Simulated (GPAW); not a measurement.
# Near-edge structure at the Mn K edge of MnPbO3 (Pm-3m), part 2 of 2

What does one-electron theory with a core hole give for the Mn K edge of MnPbO3 (Pm-3m)?

GPAW 26.7.0; X-ray absorption from dipole matrix elements to empty bands, plane-wave PAW LDA.

So far. Step 2 (The field without a hole): The mesh shows a gap of only 0.10 eV, so the system is treated as a metal and the core electron is put at the Fermi level (neutral cell).

**4. Spectrum with XCH, Mn atom 3**

The holes are 5.5 Å apart. In GPAW the data set carries the hole's charge, so charge=0 means a charged cell and charge=-1 a neutral one. The excited electron is kept in the cell, where it fills the lowest empty states and screens the hole. After the field has converged, empty bands are computed with the density fixed and the dipole matrix elements are summed.

The absorber has 6 O at 1.96 Å (octahedral, site symmetry m-3m).

xas.py reads:

```python
import numpy as np
from ase import Atoms
from ase.parallel import parprint, paropen
from gpaw import GPAW, PW, FermiDirac, Mixer, MixerDif, setup_paths
from gpaw.test import gen
setup_paths.insert(0, '.')
gen('Mn', name='fch1s', xcname='LDA', corehole=(1, 0, 1), write_xml=True)
from gpaw.mpi import world
world.barrier()

atoms = Atoms('Pb2Mn2O6',
    cell=[[3.914633, 3.914633, 0],
     [0, 3.914633, 3.914633],
     [3.914633, 0, 3.914633]],
    scaled_positions=[[0, 0, 0],
     [0.5, 0.5, 0.5],
     [0.25, 0.25, 0.25],
     [0.75, 0.75, 0.75],
     [0.5, 0, 0],
     [0, 0.5, 0.5],
     [0, 0, 0.5],
     [0.5, 0.5, 0],
     [0, 0.5, 0],
     [0.5, 0, 0.5]],
    magmoms=[0.0, 0.0, 4.0, -4.0, 0.0, 0.0, 0.0, 0.0, 0.0, 0.0],
    pbc=True)
atoms.calc = calc = GPAW(legacy_gpaw=True, mode=PW(500), xc='LDA', setups={2: 'fch1s'},
    kpts={'size': (6, 6, 6), 'gamma': True}, occupations=FermiDirac(0.1),
    charge=-1, mixer=MixerDif(0.05, 8, 50), maxiter=150,
    convergence={'density': 0.0001}, txt='scf.txt')
energy = atoms.get_potential_energy() + calc.get_reference_energy()
ef = calc.get_fermi_level()
out = dict(energy=energy, fermi=ef, forces=atoms.get_forces().tolist(), magmoms=atoms.get_magnetic_moments().tolist())
parprint(f'all-electron energy {energy:.4f} eV, Fermi level {ef:.4f} eV')
ev = np.array([[calc.get_eigenvalues(k, s) for k in range(len(calc.get_ibz_k_points()))] for s in range(calc.get_number_of_spins())])
out['homo'], out['lumo'], out['counts'] = ev[ev < ef].max(), ev[ev > ef].min(), sorted(set((ev < ef).sum((0, 2)).tolist()))
out['filled'] = (ev[:, 0] < ef).sum(1).tolist()

from ase.units import Ha
from gpaw.xas import dipole_matrix_elements
nb = int(calc.get_number_of_electrons() / 2) + 84
top, nb = nb, nb + 8 + nb // 12
nscf = calc.fixed_density(kpts={'size': (6, 6, 6), 'gamma': True}, nbands=nb,
    convergence={'bands': top, 'eigenstates': 1e-5}, maxiter=60, txt='nscf.txt')
cell = atoms.cell.array
ops = [cell.T @ U.T @ np.linalg.inv(cell.T) for U in nscf.wfs.kd.symmetry.op_scc]
E = np.arange(-6, 34, 0.1)
fwhm = np.interp(E, [4, 25], [1.16, 3.5])
Y, X, zero, highest = 0, 0, 1e9, 1e9
for spin in range(nscf.get_number_of_spins()):
    wfs = nscf.wfs
    A = dipole_matrix_elements(wfs.setups[2])
    eps = np.zeros((wfs.kd.nibzkpts, nb))
    d = np.zeros((3, A.shape[1], wfs.kd.nibzkpts, nb), complex)
    for kpt in wfs.kpt_u:
        if kpt.s == spin and 2 in kpt.P_ani:
            eps[kpt.k] = kpt.eps_n * Ha
            d[:, :, kpt.k] = (kpt.weight * wfs.nspins / 2) ** 0.5 * np.inner(A, kpt.P_ani[2])
    world.sum(eps)
    world.sum(d)
    T = np.einsum('amkn,bmkn->abkn', d, d.conj()).real
    T = sum(np.einsum('ai,ijkn,bj->abkn', R, T, R) for R in ops) / len(ops)
    empty = eps > ef
    zero, highest = min(zero, eps[empty].min()), min(highest, eps[:, top - 1].min())
    lines = [(eps, T, empty)] if spin == 0 else lines + [(eps, T, empty)]
for eps, T, empty in lines:
    f = np.einsum('aakn->akn', T).reshape(3, -1)
    x = eps.ravel() - zero
    w = np.interp(x, E, fwhm) / 2.35482
    g = np.exp(-0.5 * ((E[:, None] - x) / w) ** 2) / (w * (2 * np.pi) ** 0.5)
    Y = Y + (f * empty.ravel()) @ g.T
    X = X + (f * ~empty.ravel()) @ g.T
out.update(E=E.round(2).tolist(), xas=Y.tolist(), xes=X.tolist(), zero=zero, valid=highest - zero, nk=len(eps), nb=nb)
for i in range(0, len(E), 10):
    parprint(f'{E[i]:7.2f}', *(f'{v:10.3e}' for v in Y[:, i]))
import json
with paropen('out.json', 'w') as f:
    json.dump(out, f)
```

Started as:

```bash
OMP_NUM_THREADS=1 mpirun -n 4 gpaw python xas.py
```

Numbers of over 12 decimals in the logs are rounded to 6 here.

The program printed:

```text
Input parameters:
  charge: -1
  convergence: {density: 0.0001}
  kpts: {gamma: True,
         size: (6, 6, 6)}
  maxiter: 150
  mixer: {backend: pulay,
          beta: 0.05,
          method: difference,
          nmaxold: 8,
          weight: 50}
  mode: {ecut: 500.0,
         name: pw}
  occupations: {fixmagmom: False,
                name: fermi-dirac,
                width: 0.1}
  setups: {2: fch1s}

Initialize ...

[... PAW data sets ...]

Reference energy: -1202461.683667  # eV

Spin-polarized calculation.
Initial magnetic moment: 0.000000

[... convergence settings ...]
Symmetries present (total): 24
  [... symmetry matrices ...]

216 k-points: 6 x 6 x 6 Monkhorst-Pack grid + [1/12,1/12,1/12]
16 k-points in the irreducible part of the Brillouin zone
       k-points in crystal coordinates                weights
   0:     0.00000000    0.00000000    0.00000000          1/216
   1:     0.16666667    0.16666667    0.00000000          6/216
   2:     0.16666667    0.16666667    0.16666667          8/216
   3:     0.33333333    0.16666667    0.16666667         12/216
   4:     0.33333333    0.33333333   -0.33333333         12/216
   5:     0.33333333    0.33333333    0.00000000          6/216
   6:     0.33333333    0.33333333    0.16666667         24/216
   7:     0.33333333    0.33333333    0.33333333          8/216
   8:     0.50000000    0.33333333   -0.33333333         24/216
   9:     0.50000000    0.33333333   -0.16666667         12/216
          ...
  15:     0.50000000    0.50000000    0.50000000          4/216

Wave functions: Plane wave expansion
  Cutoff energy: 500.000 eV
  Number of coefficients (min, max): 3010, 3071
  Pulay-stress correction: 0.000000 eV/Ang^3 (de/decut=0.000000)
  Using FFTW library
  Wavefunction extrapolation:
    Improved wavefunction reuse through dual PAW basis

Occupation numbers: Fermi-Dirac:
  width: 0.1000  # eV

Eigensolver
   Davidson(niter=2)

Densities:
  Coarse grid: 30*30*30 grid
  Fine grid: 60*60*60 grid
  Total Charge: 0.000000

Density mixing:
  Method: difference
  Backend: pulay
  Linear mixing parameter: 0.05
  old densities: 8
  Width of damping distribution: 1.1
  Damping of long wavelength oscillations: 50

[... Hamiltonian set-up ...]
Number of atoms: 10
Number of atomic orbitals: 68
Number of bands in calculation: 61
Number of valence electrons: 95
Bands to converge: occupied

... initialized

Initializing position-dependent things.

Density initialized from atomic densities
Creating initial wave functions:
  61 bands from LCAO basis set

                         Mn

                   Pb
             O

              O
        O    Mn   O
            O
             O
       Pb

Atomic positions and initial magnetic moments

Positions:
   0 Pb     0.000000    0.000000    0.000000    ( 0.0000,  0.0000,  0.0000)
   1 Pb     3.914633    3.914633    3.914633    ( 0.0000,  0.0000,  0.0000)
   2 Mn     1.957316    1.957316    1.957316    ( 0.0000,  0.0000,  4.0000)
   3 Mn     5.871949    5.871949    5.871949    ( 0.0000,  0.0000, -4.0000)
   4 O      1.957316    1.957316    0.000000    ( 0.0000,  0.0000,  0.0000)
   5 O      1.957316    1.957316    3.914633    ( 0.0000,  0.0000,  0.0000)
   6 O      1.957316    0.000000    1.957316    ( 0.0000,  0.0000,  0.0000)
   7 O      1.957316    3.914633    1.957316    ( 0.0000,  0.0000,  0.0000)
   8 O      0.000000    1.957316    1.957316    ( 0.0000,  0.0000,  0.0000)
   9 O      3.914633    1.957316    1.957316    ( 0.0000,  0.0000,  0.0000)

Unit cell:
           periodic     x           y           z      points  spacing
  1. axis:    yes    3.914633    3.914633    0.000000    30     0.1507
  2. axis:    yes    0.000000    3.914633    3.914633    30     0.1507
  3. axis:    yes    3.914633    0.000000    3.914633    30     0.1507

  Lengths:   5.536127   5.536127   5.536127
[...]
iter: 100  -116.130420c  -6.99  -3.92    +0.8882
iter: 101  -116.130466c  -6.96  -4.00c   +0.8803
iter: 102  -116.130792c  -6.26  -4.05c   +0.8731
iter: 103  -116.130606c  -7.02  -3.91    +0.8779
iter: 104  -116.130614c  -7.81c -4.09c   +0.8808

Converged after 104 iterations.

Dipole moment: (0.086415, 0.086415, 0.086415) |e|*Ang

Total magnetic moment: (0.000000, 0.000000, 0.880799)
Local magnetic moments:
   0 Pb ( 0.000000,  0.000000,  0.010779)
   1 Pb ( 0.000000,  0.000000,  0.010779)
   2 Mn ( 0.000000,  0.000000,  2.818042)
   3 Mn ( 0.000000,  0.000000, -2.259124)
   4 O  ( 0.000000,  0.000000,  0.038149)
   5 O  ( 0.000000,  0.000000,  0.038149)
   6 O  ( 0.000000,  0.000000,  0.038149)
   7 O  ( 0.000000,  0.000000,  0.038149)
   8 O  ( 0.000000,  0.000000,  0.038149)
   9 O  ( 0.000000,  0.000000,  0.038149)

Energy contributions relative to reference atoms: (reference = -1202461.683667)

Kinetic:        +55.791898
Potential:      -61.899165
External:        +0.000000
XC:            -109.930000
Entropy (-ST):   -0.095560
Local:           -0.045567
SIC:             +0.000000
--------------------------
Free energy:   -116.178394
Extrapolated:  -116.130614

Spin contamination: 9.384037 electrons
Showing only first 2 kpts
                      Up                     Down
 Kpt  Band  Eigenvalues  Occupancy  Eigenvalues  Occupancy
  0    45      5.81096    0.99980      5.92299    0.99938
  0    46      5.82753    0.99976      5.92299    0.99938
  0    47      5.82754    0.99976      6.49740    0.83783
  0    48      5.82754    0.99976      6.49740    0.83783

  1    45      5.62210    0.99997      5.76291    0.99987
  1    46      5.81259    0.99979      5.95582    0.99914
  1    47      5.86036    0.99967      6.49754    0.83763
  1    48      6.67654    0.46276      7.02141    0.02665

Fermi level: 6.66161

No gap
No difference between direct/indirect transitions

Forces in eV/Ang:
  0 Pb    0.00000    0.00000   -0.00000
  1 Pb    0.00000    0.00000    0.00000
  2 Mn   -0.00000   -0.00000    0.00000
  3 Mn    0.00000   -0.00000    0.00000
  4 O    -0.00000    0.00000   -0.46904
  5 O     0.00000   -0.00000    0.46904
  6 O    -0.00000   -0.46904    0.00000
  7 O    -0.00000    0.46904    0.00000
  8 O    -0.46904   -0.00000   -0.00000
  9 O     0.46904   -0.00000   -0.00000
Scalar-relativistic atomic LDA calculation for Mn (Manganese, Z=25)
Core hole in 1s state (1s occupation: 1.0)
600 radial gridpoints.
|------------------------------------------------|
|------------------------------------------------|
[... the atom generator's iteration count ...]

Energy contributions:
-------------------------
Kinetic:     +922.704224
XC:           -42.900924
Potential:  -1794.747360
-------------------------
Total:       -914.944061

state      eigenvalue         ekin         rmax
-----------------------------------------------
1s^1.0 :  -246.461378   313.066191        0.040
2s^2.0 :   -29.879301    59.015817        0.227
2p^6.0 :   -26.182959    58.698463        0.181
3s^2.0 :    -3.886191    13.056344        0.709
3p^6.0 :    -2.747976    11.710254        0.711
3d^5.0 :    -0.817995     7.936047        0.690
4s^2.0 :    -0.517955     1.680586        2.209
4p^0.0 :    -0.321151     1.146628        2.641
-----------------------------------------------
(units: Bohr and Hartree)

Generating PAW setup
Kinetic energy of the core from tauc = 788.605039
Cutoffs:
rc(s)=2.410
rc(p)=2.420
rc(d)=2.150
rc(vbar)=2.350
rc(comp)=2.290
rc(nct)=2.420

Kinetic energy of the core states: 783.288602
Charge: 1.0
Core electrons: 9.0
Valence electrons: 15.0
Pseudo-core charge: 0.000000
Shape function alpha=1.907
Pseudo-electron charge 3.904841
state    eigenvalue         norm
--------------------------------
3s(2) :    -3.886191     0.080538
4s(2) :    -0.517955     1.109926
3p(6) :    -2.747976     0.061417
4p(0) :    -0.321151     1.012683
3d(5) :    -0.817995     0.231082
*d    :     0.182005
--------------------------------

Diagonalizing with gridspacing h=0.050

state   all-electron     PAW
-------------------------------
3s:      -3.886191    -3.886504
3p:      -2.747976    -2.748756
3d:      -0.817995    -0.819363
*f:                   -0.022208
-------------------------------
all-electron energy -1202577.8143 eV, Fermi level 6.6616 eV
  -6.00  1.060e-41  1.060e-41  1.060e-41
  -5.00  8.050e-32  8.050e-32  8.050e-32
  -4.00  1.057e-23  1.057e-23  1.057e-23
  -3.00  2.572e-17  2.572e-17  2.572e-17
  -2.00  1.278e-12  1.278e-12  1.278e-12
  -1.00  1.401e-09  1.401e-09  1.401e-09
  -0.00  4.120e-08  4.120e-08  4.120e-08
[...]
31.00  4.730e-07  4.730e-07  4.730e-07
  32.00  4.438e-07  4.438e-07  4.438e-07
  33.00  4.336e-07  4.336e-07  4.336e-07
```

It took 6.5 min on 4 MPI ranks of Arm Neoverse V1, shared host; peak memory 0.57 GiB; 26 min of CPU time.

The Mn K spectrum, Mn atom 3, excited-electron core hole (neutral cell) (energy from the lowest empty level; intensity scaled to a mean of 1 over the first 20 eV):

```tsv
E (eV)	intensity
-2.00	0.00
-1.25	0.00
-0.50	0.02
0.25	0.13
1.00	0.23
1.75	0.19
2.50	0.25
3.25	0.29
4.00	0.09
4.75	0.01
5.50	0.01
6.25	0.00
7.00	0.00
7.75	0.00
8.50	0.01
9.25	0.06
10.00	0.29
10.75	0.83
11.50	1.58
12.25	2.20
13.00	2.56
13.75	2.60
14.50	2.16
15.25	1.51
16.00	1.20
16.75	1.42
17.50	1.92
18.25	2.38
19.00	2.63
19.75	2.63
20.50	2.39
21.25	2.02
22.00	1.63
22.75	1.32
23.50	1.15
24.25	1.15
25.00	1.29
25.75	1.52
26.50	1.74
27.25	1.85
28.00	1.79
28.75	1.59
29.50	1.35
30.25	1.14
31.00	1.02
31.75	0.96
```

Main maxima below 30 eV (height): 1.2 eV (0.23), 3.0 eV (0.32), 13.4 eV (2.63), 19.4 eV (2.66) and 27.4 eV (1.85). A K edge sees empty p states. The first eV above the zero hold little dipole weight, as the lowest empty bands are of d character; the main edge, of 4p character, rises through 0.6 near 10 eV above the zero.

The total-energy difference is 6519.71 eV. The tabulated edge of the element is 6539 eV. The functional leaves an error in such absolute values: in the free atom LDA prices this hole 15.4 eV below PBE (computed apart), and PBE is itself good to a few eV.

**5. What came out**

```json
{
 "absorber and edge": "Mn K, atom 3 of the ground-state input (counted from 1)",
 "surroundings": "6 O at 1.96 Å (octahedral, site symmetry m-3m)",
 "highest intensity below 24 eV": "19.4 eV above the zero, height 2.66",
 "photon energy of the zero (spin-polarised hole, raw)": "6519.7 eV (LDA puts this hole about 15 eV below PBE, itself good to a few eV)"
}
```

**Reading.** The Mn K edge of atom 3, with 6 O at 1.96 Å (octahedral, site symmetry m-3m), has its highest intensity of the first 24 eV at 19.4 eV above the zero, near 6539 eV in photon energy (LDA puts this hole about 15 eV below PBE, itself good to a few eV), 2.7 times the mean level of the first 20 eV (Gaussian full width 1.16 eV up to 4 eV, rising linearly to 3.5 eV at 25 eV). The strongest dipole feature below the main edge lies at 3.0 eV (height 0.32); the site has an inversion centre, so it comes from p states mixed with the neighbours' empty states, not from local p–d mixing. 1 further run of this session is left out of this account as redundant. The hole lies in one spin channel, while the script sums the empty states of both and takes the lower zero; where the two channels are split, this blurs and shifts the curve. The unit cell's mesh shows no gap over 0.35 eV. That is right for a metallic compound; for a small-gap or correlated insulator it would be the fault of the functional or of the assumed magnetic order, and the hole would be screened too well. Quadrupole 1s→3d transitions, which feed the pre-edge, are not in the dipole spectrum. The spins start antiferromagnetically in a simple order, which needn't be the measured one; gap and edge can depend on it. The holes are only 5.5 Å apart, so the shape is probably not converged with cell size; no larger cell was run here. Lifetime broadening is put in by hand, and intensities beyond about 20 eV depend on it and on the partial waves. The structure is a computed Materials Project entry and may be a hypothetical form.

[Banner, clock and machine lines of the logs are left out without a mark of their own.]

[Logs are printed without paths, hosts, clocks, repeated set-up lines and the standing remarks that a program may print on its own settings, such as how far it seeks lower states.]

[Hosts, paths, dates, database ids (printed as entryN), source tags and the programs' standing remarks are cut or masked in the printed files.]

[Lists of maxima count a maximum above −3 eV only where it reaches 4 % of the highest in the window and stands out from its surroundings by 2 % of it (1.5 % where it reaches 55 %); shoulders and weaker maxima are passed over, and of the rest the first, up to two pre-edge ones and the few strongest are named.]
